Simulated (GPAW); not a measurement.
# Near-edge structure at the O K edge of SrOsO3 (Pm-3m), part 3 of 3

What does one-electron theory with a core hole give for the O K edge of SrOsO3 (Pm-3m)?

GPAW 26.7.0; X-ray absorption from dipole matrix elements to empty bands, plane-wave PAW LDA.

So far. Step 5 (Spectrum with XCH, O atom 3): Main maxima below 24 eV (height): 2.0 eV (0.89), 4.3 eV (2.88), 10.2 eV (1.53) and 18.1 eV (0.96).  Step 5 (Spectrum with XCH, O atom 3): The total-energy difference is 534.46 eV. One term is added: -8.83 eV, since the hole is spin-paired here and a spin-polarised one costs that much less in the free atom (computed apart). The photon energy is then 525.63 eV.

**9. Spectrum with XCH, O atom 3**

Another set-up is tried: cutoff (eV) to 160.

File xas.py:

```python
import numpy as np
from ase import Atoms
from ase.parallel import parprint, paropen
from gpaw import GPAW, PW, FermiDirac, Mixer, MixerDif, setup_paths
from gpaw.test import gen
setup_paths.insert(0, '.')
gen('O', name='fch1s', xcname='LDA', corehole=(1, 0, 1), write_xml=True)
from gpaw.mpi import world
world.barrier()

atoms = Atoms('Os2Sr2O6',
    cell=[[3.992358, 0, 3.992358],
     [0, 3.992358, 3.992358],
     [0, -3.992358, 3.992358]],
    scaled_positions=[[0.5, 0.25, 0.75],
     [0.5, 0.75, 0.25],
     [0, 0, 0],
     [0, 0.5, 0.5],
     [0, 0.5, 0],
     [0, 0, 0.5],
     [0.5, 0, 0],
     [0.5, 0.5, 0.5],
     [0.5, 0, 0.5],
     [0.5, 0.5, 0]],
    pbc=True)
atoms.calc = calc = GPAW(legacy_gpaw=True, mode=PW(160, force_complex_dtype=True), xc='LDA', setups={4: 'fch1s'},
    kpts={'size': (6, 6, 6), 'gamma': True}, occupations=FermiDirac(0.1),
    charge=-1, mixer=Mixer(0.1, 5, 50), maxiter=150,
    convergence={'density': 0.0001, 'eigenstates': 1e-6}, txt='scf.txt')
energy = atoms.get_potential_energy() + calc.get_reference_energy()
ef = calc.get_fermi_level()
out = dict(energy=energy, fermi=ef, forces=atoms.get_forces().tolist())
parprint(f'all-electron energy {energy:.4f} eV, Fermi level {ef:.4f} eV')
ev = np.array([[calc.get_eigenvalues(k, s) for k in range(len(calc.get_ibz_k_points()))] for s in range(calc.get_number_of_spins())])
out['homo'], out['lumo'], out['counts'] = ev[ev < ef].max(), ev[ev > ef].min(), sorted(set((ev < ef).sum((0, 2)).tolist()))
out['filled'] = (ev[:, 0] < ef).sum(1).tolist()

from ase.units import Ha
from gpaw.xas import dipole_matrix_elements
nb = int(calc.get_number_of_electrons() / 2) + 89
top, nb = nb, nb + 8 + nb // 12
nscf = calc.fixed_density(kpts={'size': (5, 5, 5), 'gamma': True}, nbands=nb,
    convergence={'bands': top, 'eigenstates': 5e-3}, maxiter=60, txt='nscf.txt')
cell = atoms.cell.array
ops = [cell.T @ U.T @ np.linalg.inv(cell.T) for U in nscf.wfs.kd.symmetry.op_scc]
E = np.arange(-6, 34, 0.1)
fwhm = np.interp(E, [4, 25], [0.9, 3.5])
Y, X, zero, highest = 0, 0, 1e9, 1e9
for spin in range(nscf.get_number_of_spins()):
    wfs = nscf.wfs
    mine = wfs.bd.get_slice()  # this rank's bands
    A = dipole_matrix_elements(wfs.setups[4])
    eps = np.zeros((wfs.kd.nibzkpts, nb))
    d = np.zeros((3, A.shape[1], wfs.kd.nibzkpts, nb), complex)
    for kpt in wfs.kpt_u:
        if kpt.s == spin and 4 in kpt.P_ani:
            eps[kpt.k, mine] = kpt.eps_n * Ha
            d[:, :, kpt.k, mine] = (kpt.weight * wfs.nspins / 2) ** 0.5 * np.inner(A, kpt.P_ani[4])
    world.sum(eps)
    world.sum(d)
    T = np.einsum('amkn,bmkn->abkn', d, d.conj()).real
    T = sum(np.einsum('ai,ijkn,bj->abkn', R, T, R) for R in ops) / len(ops)
    empty = eps > ef
    zero, highest = min(zero, eps[empty].min()), min(highest, eps[:, top - 1].min())
    lines = [(eps, T, empty)] if spin == 0 else lines + [(eps, T, empty)]
for eps, T, empty in lines:
    f = np.einsum('aakn->akn', T).reshape(3, -1)
    x = eps.ravel() - zero
    w = np.interp(x, E, fwhm) / 2.35482
    g = np.exp(-0.5 * ((E[:, None] - x) / w) ** 2) / (w * (2 * np.pi) ** 0.5)
    Y = Y + (f * empty.ravel()) @ g.T
    X = X + (f * ~empty.ravel()) @ g.T
out.update(E=E.round(2).tolist(), xas=Y.tolist(), xes=X.tolist(), zero=zero, valid=highest - zero, nk=len(eps), nb=nb)
for i in range(0, len(E), 10):
    parprint(f'{E[i]:7.2f}', *(f'{v:10.3e}' for v in Y[:, i]))
import json
with paropen('out.json', 'w') as f:
    json.dump(out, f)
```

The run is started by

```sh
$ OMP_NUM_THREADS=1 mpirun -n 4 gpaw python xas.py
```

Numbers of over 12 decimals in the logs are rounded to 6 here.

What it wrote:

```text
Input parameters:
  charge: -1
  convergence: {density: 0.0001,
                eigenstates: 1e-06}
  kpts: {gamma: True,
         size: (6, 6, 6)}
  maxiter: 150
  mixer: {backend: pulay,
          beta: 0.1,
          method: separate,
          nmaxold: 5,
          weight: 50}
  mode: {ecut: 160.0,
         force_complex_dtype: True,
         name: pw}
  occupations: {fixmagmom: False,
[...]
*p    :    -0.067100
*d    :     0.000000
--------------------------------

Diagonalizing with gridspacing h=0.050

state   all-electron     PAW
-------------------------------
2s:      -1.594915    -1.596334
2p:      -1.067100    -1.073375
*d:                   -0.060686
*f:                   -0.013559
-------------------------------
all-electron energy -1121575.7907 eV, Fermi level 10.5667 eV
[...]
32.00  2.362e-05  2.743e-05  2.743e-05
  33.00  2.516e-05  2.585e-05  2.585e-05
[key lines of the parts left out:]
Converged after 17 iterations.
Dipole moment: (0.000000, -0.000000, -0.000000) |e|*Ang
Free energy:   +148.632980
Fermi level: 10.56668
```

The job ended after 24 s (4 MPI ranks of Intel Xeon Platinum 8488C (Sapphire Rapids), shared host; peak memory 0.23 GiB).

The run finished. A setting was moved off its sound value on purpose, so it serves as a test and not as the result.

The fault put into the input: the cutoff is far too low.

This run also has another mesh (5×5×5 against 8×8×8), so part of the 33 % r.m.s. difference comes from the mesh. The highest intensity below 16 eV goes from 4.3 eV (2.88) to 5.1 eV (1.99).

```tsv
E (eV)	first run	this run
-2.0	0.00	0.00
-0.5	0.06	0.17
1.0	0.64	0.36
2.5	0.83	0.85
4.0	2.64	1.62
5.5	1.54	1.82
7.0	0.49	1.03
8.5	1.23	1.05
10.0	1.50	1.14
11.5	1.12	1.52
13.0	0.54	0.96
14.5	0.32	0.48
16.0	0.62	0.53
17.5	0.93	0.73
19.0	0.87	0.92
20.5	0.58	0.71
22.0	0.42	0.49
23.5	0.39	0.38
25.0	0.50	0.40
26.5	0.68	0.50
28.0	0.89	0.63
29.5	1.08	0.79
31.0	1.14	0.92
```

**10. With and without the hole**

Both curves are counted from their own zero, so only the shift of weight within the empty states shows.

```tsv
E (eV)	no hole	XCH
-2.0	0.00	0.00
-1.0	0.02	0.00
0.0	1.45	0.31
1.0	0.58	0.64
2.0	0.42	0.89
3.0	0.43	1.08
4.0	1.22	2.64
5.0	2.04	2.32
6.0	2.36	0.78
7.0	1.09	0.49
8.0	0.67	0.97
9.0	0.89	1.32
10.0	1.17	1.50
11.0	1.50	1.33
12.0	1.50	0.94
13.0	1.11	0.54
14.0	0.58	0.31
15.0	0.36	0.38
16.0	0.43	0.62
17.0	0.64	0.85
18.0	0.82	0.96
19.0	0.87	0.87
20.0	0.75	0.67
21.0	0.59	0.51
22.0	0.46	0.42
23.0	0.36	0.38
24.0	0.32	0.41
25.0	0.34	0.50
26.0	0.40	0.61
27.0	0.47	0.75
28.0	0.55	0.89
29.0	0.66	1.03
30.0	0.78	1.12
31.0	0.91	1.14
32.0	0.99	1.11
```

With each curve scaled to its own mean, the area from −2 to 6 eV with the hole is 8.3 against 7.4, and the centre of weight from −1 to 20 eV moves by -0.1 eV (first and strongest maxima below 20 eV: 0.2 eV (1.63), 5.8 eV (2.41) and 11.5 eV (1.56) without the hole, 2.0 eV (0.89), 4.3 eV (2.88), 10.2 eV (1.53) and 18.1 eV (0.96) with it); the shape changes all the same, by 53 % r.m.s.

**11. What came out**

| Item | Value |
| --- | --- |
| absorber and edge | O K, atom 3 of the ground-state input (counted from 1) |
| surroundings | 2 Os at 2.00 Å (linear, site symmetry 4/mmm) |
| highest intensity below 16 eV | 4.3 eV above the zero, height 2.88 |
| photon energy of the zero, with the added terms | 525.6 eV (raw 534.5 eV; LDA puts this hole about 4 eV below PBE, itself good to a few eV) |

What this shows: The O K edge of atom 3, with 2 Os at 2.00 Å (linear, site symmetry 4/mmm), has its highest intensity of the first 16 eV at 4.3 eV above the zero, near 530 eV in photon energy (LDA puts this hole about 4 eV below PBE, itself good to a few eV), 2.9 times the mean level of the first 20 eV (Gaussian full width 0.9 eV up to 4 eV, rising linearly to 3.5 eV at 25 eV). With each curve scaled to its own mean, the area from −2 to 6 eV with the hole is 8.3 against 7.4, and the centre of weight from −1 to 20 eV moves by -0.1 eV (first and strongest maxima below 20 eV: 0.2 eV (1.63), 5.8 eV (2.41) and 11.5 eV (1.56) without the hole, 2.0 eV (0.89), 4.3 eV (2.88), 10.2 eV (1.53) and 18.1 eV (0.96) with it); the shape changes all the same, by 53 % r.m.s. A cell with holes 4.0 Å apart changes the curve by 39 % r.m.s. (22 % after the best shift). The unit cell's mesh shows no gap over 0.35 eV. That is right for a metallic compound; for a small-gap or correlated insulator it would be the fault of the functional or of the assumed magnetic order, and the hole would be screened too well. The holes are only 5.6 Å apart, so the shape is probably not converged with cell size; no larger cell was run here. Lifetime broadening is put in by hand, and intensities beyond about 20 eV depend on it and on the partial waves; weight that the partial waves miss at high energy is lost. The structure is a computed Materials Project entry and may be a hypothetical form.

[Banner, clock and machine lines of the logs are left out without a mark of their own.]

[Logs are printed without paths, hosts, clocks, repeated set-up lines and the standing remarks that a program may print on its own settings, such as how far it seeks lower states.]

[Hosts, paths, dates, database ids (printed as entryN), source tags and the programs' standing remarks are cut or masked in the printed files.]

[Lists of maxima count a maximum above −3 eV only where it reaches 4 % of the highest in the window and stands out from its surroundings by 2 % of it (1.5 % where it reaches 55 %); shoulders and weaker maxima are passed over, and of the rest the first, up to two pre-edge ones and the few strongest are named.]
